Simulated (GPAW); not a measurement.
**A GW chain in GPAW: Rb2Te (Fm-3m)**

The structure is cubic, space group Fm-3m (No. 225). The conventional cell has a = 8.562 Å, b = 8.562 Å, c = 8.562 Å, α = 90.00°, β = 90.00°, γ = 90.00°. Rb has 4 Te at 3.71 Å nearest. Nearest to Te lie 8 Rb at 3.71 Å. Farther neighbours and most contacts between anions are not listed.

```xyz
3
Lattice="0.0000 4.2811 4.2811 4.2811 0.0000 4.2811 4.2811 4.2811 0.0000" Properties=species:S:1:pos:R:3 pbc="T T T"
Rb    2.1406    2.1406    2.1406
Rb    6.4217    6.4217    6.4217
Te    0.0000    0.0000    0.0000
```

```yaml
method: DFT, LDA, plane waves, PAW (and 1 further level or step)
program: GPAW 26.7.0
settings_of_one_run: cutoff 450 eV, GPAW PAW setups 1.2.1 data release, 2×2×2 k-mesh, nbands 196
cost: 3 runs, 87 s in all on 4 MPI ranks of Arm Neoverse N1, shared host (the runs of this entry)
notes: The cell and positions are those that the Materials Project relaxed with its own functionals (PBE, PBE+U or r2SCAN), kept fixed. Limits: no spin-orbit coupling. Bands and cutoff are finite, so the gap is not at the basis limit. The miss can reach some tenths of an eV and take either sign; the mesh is an error of its own. The 2×2×2 mesh is coarse for this cell, which bears on the long-range parts of exchange and screening.
lda_gap: 1.65 eV, indirect
g0w0_gap_on_the_mesh: 3.07 eV
gw_settings: 2×2×2 mesh, 186 bands, screening to 65 eV, Godby-Needs plasmon pole
known_limits: not at the basis limit; no spin-orbit coupling; coarse k mesh
```

G0W0 moves the gap on the mesh from 1.65 eV to 3.07 eV (+1.41 eV), with Z of 0.79 and 0.84 at the edges. Only 2 of the mesh's irreducible points were corrected, so a valley elsewhere could overtake.

[Paths, hosts, dates, memory and timing lines, banners, echoed tables and standing remarks are left out of the program output.]

[Logs are printed without paths, hosts, clocks, repeated set-up lines and the standing remarks that a program may print on its own settings, such as how far it seeks lower states.]

[Runs of the session that timed out or met a known fault of the program may be left out.]

[Hosts, paths, dates, database ids (printed as entryN), source tags and the programs' standing remarks are cut or masked in the printed files.]
